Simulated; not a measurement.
# Bands by layer and vacuum level of the (001) face of hcp Os (6-atom slab), part 2 of 2

Aim: the bands that angle-resolved photoemission would see on the (001) face of hcp Os (6-atom slab), and the vacuum level. Spin–orbit coupling is left out of the bands unless a step names it.

DFT, PBEsol, plane-wave PAW, default files, scalar-relativistic.

So far, work function, upper face (eV): step 3 (relaxing the atoms) 5.48.

## Step 4: Layer-resolved bands, DOS and potential (continued)

Shapes are the site's partial DOS without matrix elements, which overweights lines from ligand s bands. Table of intensity, Os L-beta5 by emission energy less the core level's binding energy, zero at the Fermi level; read off at these points:

```
emission energy less the core level's binding energy (eV)  intensity, Os L-beta5 (% of the unpolarised maximum)
                                                   -12.50                                                  14.2
                                                   -12.25                                                  15.0
                                                   -12.00                                                  16.0
                                                   -11.75                                                  17.0
                                                   -11.50                                                  18.1
                                                   -11.25                                                  19.4
                                                   -11.00                                                  20.7
                                                   -10.75                                                  22.2
                                                   -10.50                                                  23.9
                                                   -10.25                                                  25.6
                                                   -10.00                                                  27.6
                                                    -9.75                                                  29.8
                                                    -9.50                                                  32.1
                                                    -9.25                                                  34.7
                                                    -9.00                                                  37.4
                                                    -8.75                                                  40.4
                                                    -8.50                                                  43.6
                                                    -8.25                                                  46.9
                                                    -8.00                                                  50.5
                                                    -7.75                                                  54.1
                                                    -7.50                                                  57.8
                                                    -7.25                                                  61.6
                                                    -7.00                                                  65.3
                                                    -6.75                                                  69.0
                                                    -6.50                                                  72.5
                                                    -6.25                                                  76.0
                                                    -6.00                                                  79.3
                                                    -5.75                                                  82.4
                                                    -5.50                                                  85.3
                                                    -5.25                                                  88.0
                                                    -5.00                                                  90.5
                                                    -4.75                                                  92.7
                                                    -4.50                                                  94.7
                                                    -4.25                                                  96.4
                                                    -4.00                                                  97.9
                                                    -3.75                                                  99.0
                                                    -3.50                                                  99.7
                                                    -3.25                                                 100.0
                                                    -3.00                                                  99.8
                                                    -2.75                                                  99.1
                                                    -2.50                                                  97.9
                                                    -2.25                                                  96.1
                                                    -2.00                                                  93.7
                                                    -1.75                                                  90.9
                                                    -1.50                                                  87.6
                                                    -1.25                                                  83.9
                                                    -1.00                                                  79.8
                                                    -0.75                                                  75.6
                                                    -0.50                                                  71.1
                                                    -0.25                                                  66.6
                                                     0.00                                                  62.1
                                                     0.25                                                  57.6
                                                     0.50                                                  53.3
                                                     0.75                                                  49.2
                                                     1.00                                                  45.3
                                                     1.25                                                  41.7
```

Window up to 1.0 eV. Shell moments, by row:

```
element  shell  occupied states an atom  centre of occupied part (eV)  rms width of occupied part (eV)  centre up to the window's top (eV)  rms width up to the window's top (eV)
     Os     6s                   0.9308                        -5.891                             2.71                              -5.643                                  2.931
     Os    6p*                   0.2346                        -3.003                            2.163                              -2.579                                  2.326
     Os     5d                    6.836                        -3.702                            2.039                              -3.276                                  2.317
```

Shapes are the site's partial DOS without matrix elements, which overweights lines from ligand s bands. Emission peaks, by row:

```
      line  energy (eV)  height (%)
Os L-beta5         -3.2         100
```

Recipe: projected DOS times atomic cross section and asymmetry factor (unpolarised light, 60° from the beam), occupied states only, Fermi edge at 300 K, a Lorentzian width of 0.1 eV growing by 0.08 eV per eV of binding energy, and a resolution of 0.45 eV. Each atom is damped by exp[−depth/(λ cos θ)], θ = 0° from the normal, λ from the universal curve. Curves are cut 10 eV under the photon energy, above any shell that the free atom's threshold puts out of reach, or at the lower edge of the window: 11.2 eV at 21.2 eV, 12.7 eV at 40.8 eV, 12.7 eV at 1486.7 eV, 12.7 eV at 5414.7 eV and 12.7 eV at 9251.7 eV. A star in tables and legends marks shells that hold the states left over by the projection (2.3 % of the filled ones), a stand-in for orbitals that the files don't project on. Matrix elements of the solid and inelastic losses aren't modelled, nor non-dipole terms, which matter above 3 keV.

Share of each shell in the spectrum's area (%), by photon energy:

```
shell  21.2 eV  40.8 eV  1486.7 eV  5414.7 eV  9251.7 eV
Os 6s      0.2      0.1        2.0        4.6        8.0
Os 5d     99.6     99.9       97.8       95.1       91.5
```

Cross sections used, in Mb an electron:

```
shell  21.2 eV  40.8 eV  1486.7 eV  5414.7 eV  9251.7 eV
Os 6s    0.054    0.014     2.8e-4     3.0e-5     1.1e-5
Os 5d      4.8      2.5     0.0019     8.9e-5     1.8e-5
```

Regions along c: top from 15.6 to 22.7 Å, middle from 11.2 to 15.6 Å.

States with weight above 0.08 nearest the zero at K of the zone, within the window kept, -8.0 to 1.3 eV (levels that the program groups as degenerate share a row):

```
E (eV)  weight, total  weight, top  weight, middle
 -3.59           2.00         0.45            1.11
 -3.32           2.00         0.53            0.93
 -2.62           1.00         0.47            0.06
 -2.59           1.00         0.48            0.05
 -2.55           2.00         1.00            0.00
 -1.48           1.00         0.34            0.31
 -1.46           1.00         0.13            0.74
 -0.89           1.00         0.35            0.30
  0.39           1.00         0.42            0.17
  1.00           2.00         0.99            0.02
```

States with weight above 0.08 nearest the zero at Γ of the zone, within the window kept, -8.0 to 1.3 eV (levels that the program groups as degenerate share a row):

```
E (eV)  weight, total  weight, top  weight, middle
 -2.79           1.00         0.39            0.22
 -2.71           1.00         0.49            0.02
 -2.46           2.00         0.84            0.31
 -2.34           2.00         0.57            0.86
 -1.89           1.00         0.33            0.35
 -1.23           2.00         0.53            0.95
 -0.45           2.00         0.81            0.37
 -0.18           1.00         0.47            0.07
  0.36           1.00         0.40            0.20
  0.54           2.00         0.64            0.71
```

States with weight above 0.08 nearest the zero at M of the zone, within the window kept, -8.0 to 1.3 eV (levels that the program groups as degenerate share a row):

```
E (eV)  weight, total  weight, top  weight, middle
 -3.04           1.00         0.38            0.24
 -2.95           1.00         0.43            0.13
 -2.05           1.00         0.41            0.17
 -1.92           1.00         0.21            0.58
 -1.72           1.00         0.29            0.41
 -1.35           1.00         0.33            0.35
 -0.86           1.00         0.34            0.33
 -0.19           1.00         0.30            0.41
  0.40           1.00         0.41            0.17
  1.03           1.00         0.38            0.24
```

The largest force component on a free atom is 0.048 eV/Å, a little over the usual target of 0.03 eV/Å. The work function differs by 0.03 eV from that of the relaxation's coarser mesh, a measure of the mesh error. At the Fermi level the DOS is 4.05 states/eV a cell, and on the broadened curves Os 5d holds 86 % of the total there.

## Step 5: Core holes

System of this step: Os. The cell holds 24 atoms: 24 Os. Cell: a = 5.468 Å, b = 5.468 Å, c = 26.799 Å, α = 90.0°, β = 90.0°, γ = 120.0°. It derives from Os. How the cell was made: stoichiometric; both faces alike. Regions: L1, 4 atoms (4 Os); L2, 4 atoms (4 Os); L3, 4 atoms (4 Os); mid, 4 atoms (4 Os); rest, 8 atoms (8 Os). Vacuum lies along c.

XPS shifts tell sites apart. Each chosen atom gets a core hole in a self-consistent pass of its own, in a cell repeated 2×2×1 to part the hole from its images.

Input file input.yaml:

```yaml
crystal:
  lattice:
    - [5.4682, 0.0, 0.0]
    - [-2.7341, 4.735600113, 0.0]
    - [0.0, 0.0, 26.79925]
  atoms:
    - { symbol: Os_h, position: [0.3333333333, 0.1666666667, 0.6978230749] }
    - { symbol: Os, position: [0.3333333333, 0.6666666667, 0.6978230749] }
    - { symbol: Os, position: [0.8333333333, 0.1666666667, 0.6978230749] }
    - { symbol: Os, position: [0.8333333333, 0.6666666667, 0.6978230749] }
    - { symbol: Os_h, position: [0.1666666667, 0.3333333333, 0.620537726] }
    - { symbol: Os, position: [0.1666666667, 0.8333333333, 0.620537726] }
    - { symbol: Os, position: [0.6666666667, 0.3333333333, 0.620537726] }
    - { symbol: Os, position: [0.6666666667, 0.8333333333, 0.620537726] }
    - { symbol: Os_h, position: [0.3333333333, 0.1666666667, 0.540296837] }
    - { symbol: Os, position: [0.3333333333, 0.6666666667, 0.540296837] }
    - { symbol: Os, position: [0.8333333333, 0.1666666667, 0.540296837] }
    - { symbol: Os, position: [0.8333333333, 0.6666666667, 0.540296837] }
    - { symbol: Os_h, position: [0.1666666667, 0.3333333333, 0.459703163] }
    - { symbol: Os, position: [0.1666666667, 0.8333333333, 0.459703163] }
    - { symbol: Os, position: [0.6666666667, 0.3333333333, 0.459703163] }
    - { symbol: Os, position: [0.6666666667, 0.8333333333, 0.459703163] }
    - { symbol: Os, position: [0.3333333333, 0.1666666667, 0.379462274] }
    - { symbol: Os, position: [0.3333333333, 0.6666666667, 0.379462274] }
    - { symbol: Os, position: [0.8333333333, 0.1666666667, 0.379462274] }
    - { symbol: Os, position: [0.8333333333, 0.6666666667, 0.379462274] }
    - { symbol: Os, position: [0.1666666667, 0.3333333333, 0.3021769251] }
    - { symbol: Os, position: [0.1666666667, 0.8333333333, 0.3021769251] }
    - { symbol: Os, position: [0.6666666667, 0.3333333333, 0.3021769251] }
    - { symbol: Os, position: [0.6666666667, 0.8333333333, 0.3021769251] }
kpoints:
  mp_grid: { grid: [12, 12, 1] }
scf:
  occupations: { method: fermi_dirac, width: 0.05 }
  n_extra_bands: 8
hamiltonian:
  xc: pbesol
  pseudopotentials: { kind: paw }
output:
  forces: true
  write_potential: true
  volumetric_format: []
  core_levels:
    shells: { Os_h: "4f" }
    counted_from: fermi_level
    add_spin: false
```

Started as:

```sh
dft run input.yaml --threads 8 --pin off --max-ram 23552MiB --backend cpu --events-out ev --progress --plain --runs-dir out
```

Run time: 15 min. Hardware: 8 threads of Arm Neoverse V1, shared host; peak memory 8.1 GiB.

Numbers from this step:

| Item | Value |
| --- | --- |
| free energy | -270014.6551 eV |
| energy at zero smearing | -270014.5907 eV |
| smearing term TS | 0.1288 eV |
| Fermi energy | 9.759 eV |
| symmetry operations | 2 |
| work function, upper face | 5.434 eV |
| work function, lower face | 5.434 eV |

Each level is the free energy with the hole less that without it. The electron goes to the Fermi level, so the difference is a binding energy from E_F. The hole's nearest image is 5.5 Å away, and the holes carry no spin, so absolute levels are rough.

```
atom   region  shell  level (eV)  shift (eV)   j lines (eV)  doubts
 Os1  layer 1     4f       51.18       -0.36  52.71 / 50.03       -
 Os5  layer 2     4f       51.74       +0.20  53.27 / 50.59       -
 Os9  layer 3     4f       51.54       -0.00  53.07 / 50.39       -
Os13   middle     4f       51.54       +0.00  53.07 / 50.39       -
```

Levels of p, d and f shells are means over their two j lines, weighted by degeneracy; the splitting comes from the atom's own solve. Shifts count from the last listed atom of each element.

The Os 4f lines of the listed atoms alone (other atoms of the cell aren't counted), as Gaussians 0.5 eV wide, no depth weighting. Table of intensity by Os 4f level; read off at these points:

```
Os 4f level (eV)  intensity (%)
          49.000         2.7e-4
          49.250         0.0417
          49.500           1.56
          49.750           15.3
          50.000           47.9
          50.250           85.5
          50.409          100.0
          50.500           95.0
          50.750           42.9
          51.000           6.63
          51.250          0.307
          51.500        0.00387
          51.750        0.00108
          52.000          0.104
          52.250           2.65
          52.500           17.8
          52.750           44.0
          53.000           71.2
          53.097           75.0
          53.250           62.5
          53.500           20.8
          53.750           2.26
          54.000         0.0728
          54.250         6.1e-4
```

## Step 6: Summary of results

| Item | Value |
| --- | --- |
| work function | 5.44 eV |
| states held at the top | 1.00 eV at K (49 % on each face); -2.55 eV at K (50 % on each face); -2.59 eV at K (48 % on each face); -2.62 eV at K (47 % on each face) |
| Os 5d centre of the filled part above −10 eV, from the plotted curve, layer 1 | -3.19 eV |
| Os 5d centre of the filled part above −10 eV, from the plotted curve, layer 3 | -3.86 eV |
| Os 5d centre of the filled part above −10 eV, from the plotted curve, middle | -3.86 eV |
| Os core shifts among the listed atoms, from the last listed one | -0.36 to +0.20 eV |

The Fermi level of the (001) face of hcp Os (6-atom slab) lies 5.44 eV below the vacuum. 5 levels of weight over 0.3 between −3.0 and 1.3 eV at the labelled points keep to the outer layers (over 36 % in the top region, under 6 % in the middle), as surface states do (in so thin a slab a quantum-well level with a node in the middle can look the same); of these the nearest to the zero is at 1.00 eV (K), an empty state that only inverse or two-photon photoemission would see. Core shifts: Os -0.36 to +0.20 eV. Among the sites run, the most bound Os 4f level is that of Os5 (layer 2), bonded to 12 Os; the least bound, 0.56 eV shallower, that of Os1 (layer 1), bonded to 9 Os. At 21.2 eV the valence spectrum has its highest listed peaks within 10.8 eV at 2.5 eV (Os 5d), 4.8 eV (Os 5d) and 6.3 eV (Os 5d). At 1486.7 eV the valence spectrum has its highest listed peaks within 12.2 eV at 2.5 eV (Os 5d), 4.8 eV (Os 5d) and 6.3 eV (Os 5d). The shell named is the one with most of the intensity, cross sections included, not always the one with most states there. Small or evenly spaced maxima in the DOS and spectra can be ripples of the k-mesh or the slab's few quantum-well levels. Spin–orbit coupling is left out, which matters for the heavy atoms here. The slab's own atoms span 10.6 Å, so bulk bands appear as a few quantum-well levels, and states of the two faces can mix.

[Logs are printed without paths, hosts, clocks, repeated set-up lines and the standing remarks that a program may print on its own settings, such as how far it seeks lower states.]

[Hosts, paths, dates, database ids (printed as entryN), source tags and the programs' standing remarks are cut or masked in the printed files.]

[Maps of the electrostatic potential energy from the program leave out the sawtooth potential of an applied field or a dipole correction, so their vacuum need not be flat; work functions include it.]
